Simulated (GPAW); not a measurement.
## BaS (Fm-3m): changed settings of a GW run in GPAW

A base run on BaS (Fm-3m), then changed inputs.

Calculated with GPAW 26.7.0; PBE and many-body steps on it, plane waves.

## 1. Set-up

It takes space group Fm-3m (No. 225, cubic). Conventional cell: a = 6.388 Å, b = 6.388 Å, c = 6.388 Å, α = 90.00°, β = 90.00°, γ = 90.00°. Nearest to Ba lie 6 S at 3.19 Å. S has 6 Ba at 3.19 Å nearest. Farther neighbours and most contacts between anions are not listed.

As a file:

```cif
data_structure
_symmetry_space_group_name_H-M 'Fm-3m'
_symmetry_Int_Tables_number 225
_cell_length_a 6.3875
_cell_length_b 6.3875
_cell_length_c 6.3875
_cell_angle_alpha 90.000
_cell_angle_beta 90.000
_cell_angle_gamma 90.000
_cell_volume 260.61
loop_
_atom_site_label
_atom_site_type_symbol
_atom_site_symmetry_multiplicity
_atom_site_Wyckoff_symbol
_atom_site_fract_x
_atom_site_fract_y
_atom_site_fract_z
_atom_site_occupancy
Ba1 Ba 4 a 0.00000 0.00000 0.00000 1
S1 S 4 b 0.50000 0.00000 0.00000 1
```

The cell and positions come from the Crystallography Open Database and are kept as given unless a step says otherwise. Spin-orbit coupling is left out unless a step names it.

## 2. Base

This step: GPAW 26.7.0; G0W0 on PBE, plane waves, PAW.

Now the one-shot GW correction: screening in the RPA, then the self-energy of the levels asked for.

File run.py:

```python
import json
import numpy as np
from gpaw.mpi import world
from gpaw.response.g0w0 import G0W0

gw = G0W0('full.gpw',
    filename='gw',
    kpts=[0, 5],
    bands=(6, 10),
    ecut=60,
    nbands=68,
    integrate_gamma='WS',
    ppa=True)
gw.calculate()
res = {mode: {k: v for k, v in r.items() if k != 'sigma_eskwn'}
       for mode, r in gw.all_results.items()}

if world.rank == 0:
    with open('result.json', 'w') as f:
        json.dump(res, f, default=lambda x: x.tolist())
```

Command:

```
mpirun -n 4 gpaw python run.py
```

Numbers of over 12 decimals in the logs are rounded to 6 here.

Log:

```text
Using integrator: PointIntegrator
FrequencyGridDescriptor(from 0.000+0.000j to 0.000+27.211j eV, 2 points)
Nonperiodic BCs:  [False False False]
Using integrator: PointIntegrator
FrequencyGridDescriptor(from 0.000+0.000j to 0.000+27.211j eV, 2 points)
Nonperiodic BCs:  [False False False]
  ___  _ _ _
 |   || | | |
 | | || | | |
 |__ ||_____|
 |___|

BZ k-points: Symmetries present (total): 48

  [... matrices ...]
64 k-points: 4 x 4 x 4 Monkhorst-Pack grid + [1/8,1/8,1/8]
8 k-points in the irreducible part of the Brillouin zone
       k-points in crystal coordinates                weights
   0:     0.00000000    0.00000000    0.00000000          1/64
   1:     0.25000000    0.25000000    0.00000000          6/64
   2:     0.25000000    0.25000000    0.25000000          8/64
   3:     0.50000000    0.25000000   -0.25000000          6/64
   4:     0.50000000    0.25000000    0.25000000         12/64
   5:     0.50000000    0.50000000    0.00000000          3/64
   6:     0.50000000    0.50000000    0.25000000         24/64
   7:     0.50000000    0.50000000    0.50000000          4/64

Distributing spins, k-points and bands (1 x 2 x 4) over 4 processes
Number of blocks: 1

Quasi particle states:
k-points (IBZ indices): [0, 5]
Band range: (6, 10)
  [... matrices ...]
Computational parameters:
Plane wave cut-off: 60 eV
Number of bands: 68
Coulomb cutoff: None
Broadening: 0.1 eV

fxc modes: GW
Kernel: RPA
Using Godby-Needs plasmon-pole approximation:
  Fitting energy: i*E0, E0 = 1.000 Hartree
Summing all q:

Calculating screened Coulomb potential
No Coulomb truncation
FrequencyGridDescriptor(from 0.000+0.000j to 0.000+27.211j eV, 2 points)
Removing empty qpoint cache files...

Calculating chi0 body with:
    Ground state adapter containing:
    Number of spins: 1
    Number of kpoints: 64
    Number of irreducible kpoints: 8
    Number of completely occupied states: 8
    Number of partially occupied states: 8
    Occupied states memory: 1.6875 M / cpu

    Linear response parametrization:
    q_c: [0.0, 0.0, 0.0]
    Number of frequency points: 2
    Planewave cutoff: 60.0
    Number of bands: 68
    Number of planewaves: 65
    Broadening (eta): 1e-06
    comm.size: 4
    kncomm.size: 4
    blockcomm.size: 1

    Memory estimate of potentially large arrays:
        chi0_wGG: 0.128937 M / cpu
Integrating chi0 body.

Symmetries of q_c:
    Direct symmetries (Uq -> q): 48
    Indirect symmetries (TUq -> q): 0
In total 48 allowed symmetries.

  [... matrices ...]
8 groups of equivalent kpoints. 87.5% reduction.

Integral kind: response function
Integrating chi0 head and wings.

Symmetries of q_c:
    Direct symmetries (Uq -> q): 48
    Indirect symmetries (TUq -> q): 0
In total 48 allowed symmetries.

  [... matrices ...]
8 groups of equivalent kpoints. 87.5% reduction.

Integral kind: response function wings

Calculating chi0 body with:
    Ground state adapter containing:
    Number of spins: 1
    Number of kpoints: 64
    Number of irreducible kpoints: 8
    Number of completely occupied states: 8
    Number of partially occupied states: 8
    Occupied states memory: 1.6875 M / cpu

    Linear response parametrization:
[... the further q-points ...]

Results:
f:      Occupation numbers
eps:     KS-eigenvalues [eV]
vxc:     KS vxc [eV]
exx:     Exact exchange [eV]
sigma:   Self-energies [eV]
dsigma:  Self-energy derivatives
Z:       Renormalization factors
qp:      QP-energies [eV]

k-point 0 (0): (0.000, 0.000, 0.000)                GW
band       f     eps     vxc     exx   sigma  dsigma       Z      qp
                                                                   GW
   6   1.000   4.862 -14.538 -17.551   2.221  -0.267   0.789   4.237
   7   1.000   4.862 -14.538 -17.551   2.220  -0.267   0.789   4.237
   8   0.000   8.483  -9.616  -5.634  -3.524  -0.202   0.832   8.864
   9   0.000   8.753  -9.953  -5.440  -3.617  -0.203   0.831   9.498

k-point 1 (5): (0.500, 0.500, 0.000)                GW
band       f     eps     vxc     exx   sigma  dsigma       Z      qp
                                                                   GW
   6   1.000   4.732 -14.595 -17.680   2.261  -0.265   0.791   4.081
   7   1.000   4.732 -14.595 -17.680   2.262  -0.265   0.791   4.081
   8   0.000   6.994  -8.659  -4.825  -3.310  -0.198   0.835   7.431
   9   0.000  10.812 -12.593  -7.512  -3.619  -0.211   0.826  12.019
```

Elapsed: 14 s, on 4 MPI ranks of Arm Neoverse V2, shared host; peak memory 1.2 GiB; 57 s of CPU time.

Numbers from this step:

* G0W0 gap on the points computed: 3.195 eV
* least direct G0W0 gap on the computed points: 3.351 eV
* Z at the valence top: 0.7894
* Z at the conduction bottom: 0.8345
* starting gap on the mesh: 2.132 eV
* k of the valence top: 0, 0, 0
* k of the conduction bottom: 0.5, 0.5, 0

The gap on the mesh goes from 2.13 eV to 3.19 eV, a correction of +1.06 eV.

## 3. Low response cutoff

Edit run.py of step 2 so:

```diff
@@ -9,4 +9,4 @@
     bands=(6, 10),
-    ecut=60,
-    nbands=68,
+    ecut=10,
+    nbands=105,
     integrate_gamma='WS',
```

Command:

```
mpirun -n 4 gpaw python run.py
```

Log:

```text
Using integrator: PointIntegrator
FrequencyGridDescriptor(from 0.000+0.000j to 0.000+27.211j eV, 2 points)
Nonperiodic BCs:  [False False False]
Using integrator: PointIntegrator
FrequencyGridDescriptor(from 0.000+0.000j to 0.000+27.211j eV, 2 points)
Nonperiodic BCs:  [False False False]
  ___  _ _ _
 |   || | | |
 | | || | | |
 |__ ||_____|
 |___|

BZ k-points: Symmetries present (total): 48

  [... matrices ...]
64 k-points: 4 x 4 x 4 Monkhorst-Pack grid + [1/8,1/8,1/8]
8 k-points in the irreducible part of the Brillouin zone
       k-points in crystal coordinates                weights
   0:     0.00000000    0.00000000    0.00000000          1/64
   1:     0.25000000    0.25000000    0.00000000          6/64
   2:     0.25000000    0.25000000    0.25000000          8/64
[...]
6:     0.50000000    0.50000000    0.25000000         24/64
   7:     0.50000000    0.50000000    0.50000000          4/64

Distributing spins, k-points and bands (1 x 2 x 4) over 4 processes
Number of blocks: 1

Quasi particle states:
k-points (IBZ indices): [0, 5]
Band range: (6, 10)
  [... matrices ...]
Computational parameters:
Plane wave cut-off: 10 eV
Number of bands: 105
Coulomb cutoff: None
Broadening: 0.1 eV

fxc modes: GW
Kernel: RPA
Using Godby-Needs plasmon-pole approximation:
  Fitting energy: i*E0, E0 = 1.000 Hartree
Summing all q:

Calculating screened Coulomb potential
No Coulomb truncation
FrequencyGridDescriptor(from 0.000+0.000j to 0.000+27.211j eV, 2 points)
Removing empty qpoint cache files...

Calculating chi0 body with:
    Ground state adapter containing:
    Number of spins: 1
    Number of kpoints: 64
    Number of irreducible kpoints: 8
    Number of completely occupied states: 8
    Number of partially occupied states: 8
[...]
Planewave cutoff: 10.0
    Number of bands: 105
    Number of planewaves: 1
    Broadening (eta): 1e-06
    comm.size: 4
    kncomm.size: 4
    blockcomm.size: 1

    Memory estimate of potentially large arrays:
        chi0_wGG: 3.0517578125e-05 M / cpu
Integrating chi0 body.

Symmetries of q_c:
    Direct symmetries (Uq -> q): 48
    Indirect symmetries (TUq -> q): 0
In total 48 allowed symmetries.

  [... matrices ...]
8 groups of equivalent kpoints. 87.5% reduction.

Integral kind: response function
Integrating chi0 head and wings.

Symmetries of q_c:
    Direct symmetries (Uq -> q): 48
    Indirect symmetries (TUq -> q): 0
In total 48 allowed symmetries.

  [... matrices ...]
8 groups of equivalent kpoints. 87.5% reduction.

Integral kind: response function wings

Calculating chi0 body with:
    Ground state adapter containing:
    Number of spins: 1
    Number of kpoints: 64
    Number of irreducible kpoints: 8
    Number of completely occupied states: 8
    Number of partially occupied states: 8
    Occupied states memory: 1.6875 M / cpu

    Linear response parametrization:
    q_c: [0.25, 0.25, 0.0]
[... the further q-points ...]

Results:
f:      Occupation numbers
eps:     KS-eigenvalues [eV]
vxc:     KS vxc [eV]
exx:     Exact exchange [eV]
sigma:   Self-energies [eV]
dsigma:  Self-energy derivatives
Z:       Renormalization factors
qp:      QP-energies [eV]

k-point 0 (0): (0.000, 0.000, 0.000)                GW
band       f     eps     vxc     exx   sigma  dsigma       Z      qp
                                                                   GW
   6   1.000   4.862 -14.538 -17.551   2.566  -0.204   0.831   4.491
   7   1.000   4.862 -14.538 -17.551   2.566  -0.204   0.831   4.491
   8   0.000   8.483  -9.616  -5.634  -3.289  -0.185   0.844   9.069
[...]
k-point 1 (5): (0.500, 0.500, 0.000)                GW
band       f     eps     vxc     exx   sigma  dsigma       Z      qp
                                                                   GW
[...]
8   0.000   6.994  -8.659  -4.825  -3.103  -0.184   0.844   7.611
   9   0.000  10.812 -12.593  -7.512  -3.156  -0.181   0.847  12.442
```

Wall time 23 s (4 MPI ranks); peak memory 1.2 GiB.

This step gave:

```yaml
g0w0_gap_on_the_points_computed: 3.120 eV
least_direct_g0w0_gap_on_the_computed_points: 3.274 eV
z_at_the_valence_top: 0.8307
z_at_the_conduction_bottom: 0.8444
starting_gap_on_the_mesh: 2.132 eV
k_of_the_valence_top: 0, 0, 0
k_of_the_conduction_bottom: 0.5, 0.5, 0
```

## 4. Unknown kernel

This step: G0W0 with a vertex from the B3LYP kernel on PBE, plane waves, PAW.

Edit run.py of step 3 so:

```diff
@@ -9,6 +9,7 @@
     bands=(6, 10),
-    ecut=10,
+    ecut=80,
     nbands=105,
     integrate_gamma='WS',
-    ppa=True)
+    ppa=True,
+    xc='B3LYP')
 gw.calculate()
```

Command:

```
mpirun -n 4 gpaw python run.py
```

Log:

```text
Using integrator: PointIntegrator
FrequencyGridDescriptor(from 0.000+0.000j to 0.000+27.211j eV, 2 points)
Nonperiodic BCs:  [False False False]
Using integrator: PointIntegrator
FrequencyGridDescriptor(from 0.000+0.000j to 0.000+27.211j eV, 2 points)
Nonperiodic BCs:  [False False False]

--- the script ended with ---
AttributeError: 'XCFlags' object has no attribute 'xc'
```

The job ended after 13 s (4 MPI ranks; peak memory 0.56 GiB).

The run stopped with an error after 13 s.

The program's words: AttributeError: 'XCFlags' object has no attribute 'xc'

The fault put into this input: unknown kernel.

## 5. Side by side

Times are wall times on 4 MPI ranks of Arm Neoverse V2, shared host, good to a factor of about two.

```
                run   mesh  bands  screening cutoff (eV)  DFT gap (eV)  gap on the mesh (eV)  direct (eV)  time
               base  4×4×4     68                     60         2.132                 3.195        3.351  14 s
low response cutoff  4×4×4    105                     10         2.132                 3.120        3.274  23 s
```

## 6. What came out

- base: 3.195 eV
- low response cutoff: 3.120 eV
- known limits: not at the basis limit; no spin-orbit coupling

In words: Low response cutoff: −0.074 eV against base (keys changed: ecut_chi and nbands; the shift is their joint effect). Bands and cutoff are finite, so the gap is not at the basis limit. The miss can reach some tenths of an eV and take either sign; the mesh is an error of its own. These stock PAW sets were not made for GW. In the G0W0 runs levels were corrected at 2 k points alone, so a gap called «on the mesh» is the least over those, and an edge elsewhere would be missed. The many-body steps are scalar-relativistic: spin-orbit coupling is not in them.

[Paths, hosts, dates, memory and timing lines, banners, echoed tables and standing remarks are left out of the program output.]

[Logs are printed without paths, hosts, clocks, repeated set-up lines and the standing remarks that a program may print on its own settings, such as how far it seeks lower states.]

[Runs of the session that timed out or met a known fault of the program may be left out.]

[Hosts, paths, dates, database ids (printed as entryN), source tags and the programs' standing remarks are cut or masked in the printed files.]
